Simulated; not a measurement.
# Charge state 0 of V_Br (site 2) in SrBr2 (Pnma), part 2 of 2

One charge state (0) of a vacancy in SrBr2 (Pnma), run in a cell of 72 host atoms with 1 Br taken out.

Plane-wave PAW DFT, PBEsol; relaxation and single points of a defect supercell.

So far: Starting point; Relaxation, PBEsol.

## (3) Single point

Level of this step: plane-wave PAW DFT, PBEsol; single point of a neutral defect supercell on the structure relaxed with PBEsol; PAW set soft_1.

Defect states can disperse in a cell of this size, so the energy is taken again at a 2×2×2 shifted mesh, on the relaxed structure. This run also reports how far each state near the gap is spread, and the spin density at the nuclei.

The sampling is now a 2×2×2 shifted mesh.

Contents of q0_M1.point/input.yaml:

```yaml
crystal:
  checkpoint: "../q0_M1.relax.run"
  host: checkpoint
basis:
  ecutwfc: 420
  xc_grid: 2
hamiltonian:
  xc: pbesol
  pseudopotentials: { kind: paw, paw: { folder: soft_1 }, xc_functional: pbe }
kpoints:
  mp_grid: { grid: [2, 2, 2], shift: [0.5, 0.5, 0.5] }
magnetization:
  spin_polarized: true
  initial_magnetization: 1
  spin_locking: { lock_magnetization: hard }
scf:
  occupations: { method: fermi_dirac, width: 0.01 }
  max_iter: 80
output:
  forces: true
  eigenvalues: true
  charged_corrections:
    epsilon: [3.26, 3.26, 3.29]
    static_epsilon: [6.43, 6.55, 6.35]
    defect_position: [0.390456, 0.583333, 0.308811]
  eigenstates: { localisation: true }
  populations: true
  efg: {}
checkpoint:
  read: "../q0_M1.relax.run"
  write: "../q0_M1.point.run"
  compress: false
  write_wavefunctions: false
  write_every: 100000
```

Run with:

```bash
dft run input.yaml --threads 4 --pin off --max-ram 15073MiB --backend cpu --events-out ev --progress --plain --runs-dir out
```

Numbers of over 12 decimals in the logs are rounded to 6 here.

The program printed:

```text
[...]
crystal.checkpoint: the structure is that of <dir>, a `relax` run, at its step 4: its result, under pbesol at a charge of 0 e; 71 atoms read, 0 with a starting moment; crystal.structure_sha256 for this input is
Sr: output.efg is read without spin–orbit coupling, which moves field gradients at and beside such atoms by some per cent and up to a factor of two; PAW files take it under magnetization.noncollinear and magnetization.spin_orbit
[...]
Crystal: 71 atoms, lattice volume = 2431.172 Å³
Basis set: ecut = 420 eV, 47533 PW (Γ), exchange–correlation on 160×192×216 points (8 copies of the dense FFT grid, shifted against one another)
Bands: 356, of which v1, the nominal top of the filled ones, is band 285 counted from 1 (284 counted from 0)
Symmetry: 1 space group operations
[...]
k-points: 4 of 8 (time reversal used)
[...]
Starting moments: Σ|m| = 1 μB on 71 of 71 sites; this step starts from the density that it was given
[...]
SCF iter   4: F=-212578.704082 eV  HF=-212578.704082 eV  |F-HF|=1.51e-9  |Δ(HF+E_count)|=   7.10e-9  Δρ=2.67e-7 (↑2.18e-7 ↓2.67e-7)  dr2=9.47e-9  dr2_m=1.91e-10  M=1.000 μB ∫|m|=1.019 μB  ethr=1.76e-11  ⟨swp⟩=11.2  Hψ=12947  notcnv=0
SCF 1 converged in 4 iterations: F = -212578.704082 eV  dr2 = 9.47e-9
[...]
SCF converged after 4 iterations
Magnetization: 1.0000 μB (285.0000 up, 284.0000 down)
Absolute magnetization: 1.0175 μB (∫|ρ↑−ρ↓|, with the PAW one-centre terms)
[...]
Per-site moments (μB) at R_I (Å): [(8.974964093405173e-5, 1.255775), (0.000573807, 1.254272), (0.000277778, 1.255694), [... 68 left out ...]
Free energy (F): -212578.704082 eV
[...]
Internal energy: -212578.704082 eV  (E = F + TS)
E sigma→0 (E₀):  -212578.704082 eV
Fermi energy:    6.638814 (↑ 6.907829, ↓ 4.859608) eV
[...]
--- Forces (eV/Å), atoms counted from 1 ---
  atom   1  Sr    -0.00314277    -0.00233654     0.00327982
  atom   2  Sr     0.00022744     0.00262112    -0.00067215
  [... 23 atoms left out ...]
  atom  26  Sr     0.00376937     0.00297798    -0.00164688
  atom  27  Sr     0.00130720     0.00879150     0.00825324
  atom  28  Sr    -0.00770263     0.00325025    -0.00071528
  atom  29  Br     0.00651129    -0.00818078    -0.00726856
  atom  30  Br    -0.00524694    -0.00412380     0.00159676
  [... 4 atoms left out ...]
  atom  35  Br     0.00329037    -0.00249587    -0.00640905
  [... 11 atoms left out ...]
  atom  47  Br    -0.00155712    -0.00192950     0.00374800
  [... 2 atoms left out ...]
  atom  50  Sr     0.00172506    -0.00814759     0.00276568
  [... 2 atoms left out ...]
  atom  53  Br     0.00266044     0.00666224    -0.00485183
  atom  54  Br    -0.00630945    -0.00058648     0.00459365
  [... 17 atoms left out ...]
  max |Σ_I F_I| component: 7.69e-5 eV/Å
--- PAW observables at the nuclei: V_zz in 10²¹ V/m², potentials from the cell's mean, atoms counted from 1 ---
  [... 50 lines on atoms farther from the defect left out ...]
  atom  26  Sr V_zz =    +3.457128   η = 0.1922   by run symmetry: allowed
            electrostatic potential = -5505.514568 V   contact ρ = 413723.860853 e/Å³   contact ρ_s (e/Å³): all electrons +0.899299, valence +0.893398
  atom  27  Sr V_zz =    +2.111162   η = 0.8455   by run symmetry: allowed
[...]
atom  28  Sr V_zz =    +3.322957   η = 0.0676   by run symmetry: allowed
[...]
atom  29  Br V_zz =    +3.716792   η = 0.3948   by run symmetry: allowed
[...]
atom  30  Br V_zz =    -4.569987   η = 0.3006   by run symmetry: allowed
[...]
atom  35  Br V_zz =    -5.227650   η = 0.4061   by run symmetry: allowed
[...]
atom  47  Br V_zz =    -5.067356   η = 0.2854   by run symmetry: allowed
[...]
atom  50  Sr V_zz =    +2.146912   η = 0.8537   by run symmetry: allowed
[...]
atom  53  Br V_zz =    +3.705035   η = 0.3972   by run symmetry: allowed
[...]
atom  54  Br V_zz =    -4.565866   η = 0.2978   by run symmetry: allowed
[...]
--- Band table (eV; the first three rows and the last of 8) ---
[...]
[... further k-points left out ...]
--- Löwdin populations: 71 sites ---
  site symbol       q [e]    m [muB]
     0     Sr      8.4079     0.0009
     1     Sr      8.4075     0.0009
  [... 23 atoms left out ...]
    25     Sr      8.4747     0.1006
    26     Sr      8.4884     0.1179
    27     Sr      8.4771     0.1074
    28     Br      7.6801     0.0081
    29     Br      7.6833     0.0103
  [... 4 atoms left out ...]
    34     Br      7.6840     0.0114
  [... 11 atoms left out ...]
    46     Br      7.6829     0.0033
  [... 2 atoms left out ...]
    49     Sr      8.4883     0.1179
  [... 2 atoms left out ...]
    52     Br      7.6801     0.0081
    53     Br      7.6833     0.0103
  [... 17 atoms left out ...]
  spilling = 0.010418 (of n_electrons = 569.000000)
```

It took 12 min on 4 threads of Arm Neoverse V2, shared host; peak memory 13 GiB.

Reading the cycles: dr2 is the Hartree energy of the density residual (eV), the measure of convergence; HF is the Harris–Foulkes estimate of the energy, which meets the free energy F at convergence.

Under PBEsol at a 2×2×2 shifted mesh the largest force component on this structure is 0.01 eV/Å.

From eigenstates.tsv, first k-point; energies on the run's zero. The participation number counts the atoms that a state is spread over, of 71; bands count from 0.

| spin | band | energy (eV) | occupation | participation | largest share on | share |
| --- | --- | --- | --- | --- | --- | --- |
| down | 278 | 2.533 | 1.00 | 33.1 | Br33 | 0.06 |
| down | 279 | 2.541 | 1.00 | 35.4 | Br19 | 0.06 |
| down | 280 | 2.553 | 1.00 | 35.7 | Br59 | 0.07 |
| down | 281 | 2.560 | 1.00 | 30.8 | Br12 | 0.09 |
| down | 282 | 2.572 | 1.00 | 32.7 | Br33 | 0.08 |
| down | 283 | 2.634 | 1.00 | 41.4 | Br59 | 0.05 |
| down | 284 | 7.087 | 0.00 | 11.7 | Sr50 | 0.15 |
| down | 285 | 7.690 | 0.00 | 64.5 | Sr27 | 0.03 |
| down | 286 | 7.767 | 0.00 | 59.1 | Sr26 | 0.03 |
| down | 287 | 7.804 | 0.00 | 56.4 | Sr26 | 0.04 |
| down | 288 | 7.845 | 0.00 | 57.4 | Sr27 | 0.04 |
| up | 279 | 2.539 | 1.00 | 35.3 | Br9 | 0.06 |
| up | 280 | 2.552 | 1.00 | 35.7 | Br59 | 0.07 |
| up | 281 | 2.558 | 1.00 | 31.0 | Br12 | 0.09 |
| up | 282 | 2.571 | 1.00 | 32.7 | Br33 | 0.08 |
| up | 283 | 2.632 | 1.00 | 41.3 | Br59 | 0.05 |
| up | 284 | 6.192 | 1.00 | 7.9 | Sr27 | 0.19 |
| up | 285 | 7.622 | 0.00 | 61.1 | Sr27 | 0.04 |
| up | 286 | 7.712 | 0.00 | 37.0 | Sr27 | 0.08 |
| up | 287 | 7.760 | 0.00 | 41.5 | Sr26 | 0.07 |
| up | 288 | 7.804 | 0.00 | 56.1 | Sr27 | 0.04 |
| up | 289 | 7.849 | 0.00 | 52.4 | Sr27 | 0.05 |

Under PBEsol at the first k-point of a 2×2×2 shifted mesh, the highest filled state is spin up, spread over 8 of 71 atoms, and the lowest empty one, 0.90 eV above it, is spin down, spread over 12 of 71 atoms.

Valence electrons by atom (Löwdin), nearest atoms first, with the excess over far atoms of the same element, which can also hold differences between inequivalent host sites (the log counts sites from 0):

| atom | distance from the centre (Å) | electrons | excess |
| --- | --- | --- | --- |
| Sr28 | 3.06 | 8.477 | 0.070 |
| Sr50 | 3.09 | 8.488 | 0.081 |
| Sr27 | 3.09 | 8.488 | 0.081 |
| Sr26 | 3.12 | 8.475 | 0.067 |
| Br54 | 3.74 | 7.683 | 0.004 |
| Br30 | 3.74 | 7.683 | 0.004 |
| Br53 | 3.82 | 7.680 | 0.001 |
| Br29 | 3.83 | 7.680 | 0.001 |

The atoms' spheres hold 0.18 of the 1 μB, none over 0.04 μB.

Isotropic hyperfine couplings from the contact spin densities (Fermi contact term with core polarisation, no dipolar part), the largest:

| atom | isotope | distance from the centre (Å) | contact spin density (e/Å³) | A (MHz) |
| --- | --- | --- | --- | --- |
| Br35 | 79Br | 3.83 | 0.465 | 77.5 |
| Br30 | 79Br | 3.74 | 0.436 | 72.6 |
| Br54 | 79Br | 3.74 | 0.435 | 72.5 |
| Br53 | 79Br | 3.82 | 0.428 | 71.2 |
| Br29 | 79Br | 3.83 | 0.427 | 71.2 |
| Br47 | 79Br | 3.83 | 0.317 | 52.8 |
| Sr27 | 87Sr | 3.09 | 1.38 | -39.6 |
| Sr50 | 87Sr | 3.09 | 1.37 | -39.5 |
| Sr28 | 87Sr | 3.06 | 1.19 | -34.2 |
| Br56 | 79Br | 4.05 | 0.198 | 33.0 |

From the caveats of place-levels on the PBEsol run of this state at a 2×2×2 shifted mesh, each cut to its opening words:

- charge 0 (1 μB): flagged: stability check not made

## (4) Results

```
charge                                                                 : 0
total moment                                                           : 1.00 μB, locked in the input
energy gained in the first finished relaxation of this state as set up : 0.31 eV, from the randomly displaced start
largest displacement from the ideal sites                              : 0.07 Å
atoms nearest to the centre                                            : Sr 3.06, Sr 3.09, Sr 3.09, Sr 3.12, Br 3.74, Br 3.74 Å
highest filled state at the first k-point                              : spin up, spread over 8 of 71 atoms
lowest empty state at the first k-point                                : 0.90 eV above it, spin down, spread over 12 of 71 atoms
largest contact hyperfine coupling                                     : 77 MHz (79Br, Br35)
```

What this shows: At charge 0 the cell relaxes by 0.31 eV from its start (a figure that depends in part on that start) in its first finished relaxation; after the last one (PBEsol) atoms stand up to 0.07 Å from the ideal sites; at the first k-point the highest filled state is spread over 8 of 71 atoms and the lowest empty one lies 0.90 eV above it. place-levels (PBEsol) holds charge 0 at 1 μB, and puts (+1/0) at 3.64 eV and (0/−1) at 4.26 eV above the valence top, with a gap of 4.42 eV. The energy fell by 0.310 eV from the randomly displaced start; against the sites as typed, Sr28 ends farthest off, by 0.07 Å, once the mean shift is taken out. Limits: PBEsol makes the gap too small and tends to spread out bound carriers.

[Logs are printed without paths, hosts, clocks, repeated set-up lines and the standing remarks that a program may print on its own settings, such as how far it seeks lower states.]

[Hosts, paths, dates, database ids (printed as entryN), source tags and the programs' standing remarks are cut or masked in the printed files.]

[A defect's name tells the site on which it was built; relaxed atoms can leave that site.]

[For some hosts the program warned that the k-mesh of the response run may be too coarse for force constants and the static dielectric constant; such warnings are not shown here.]
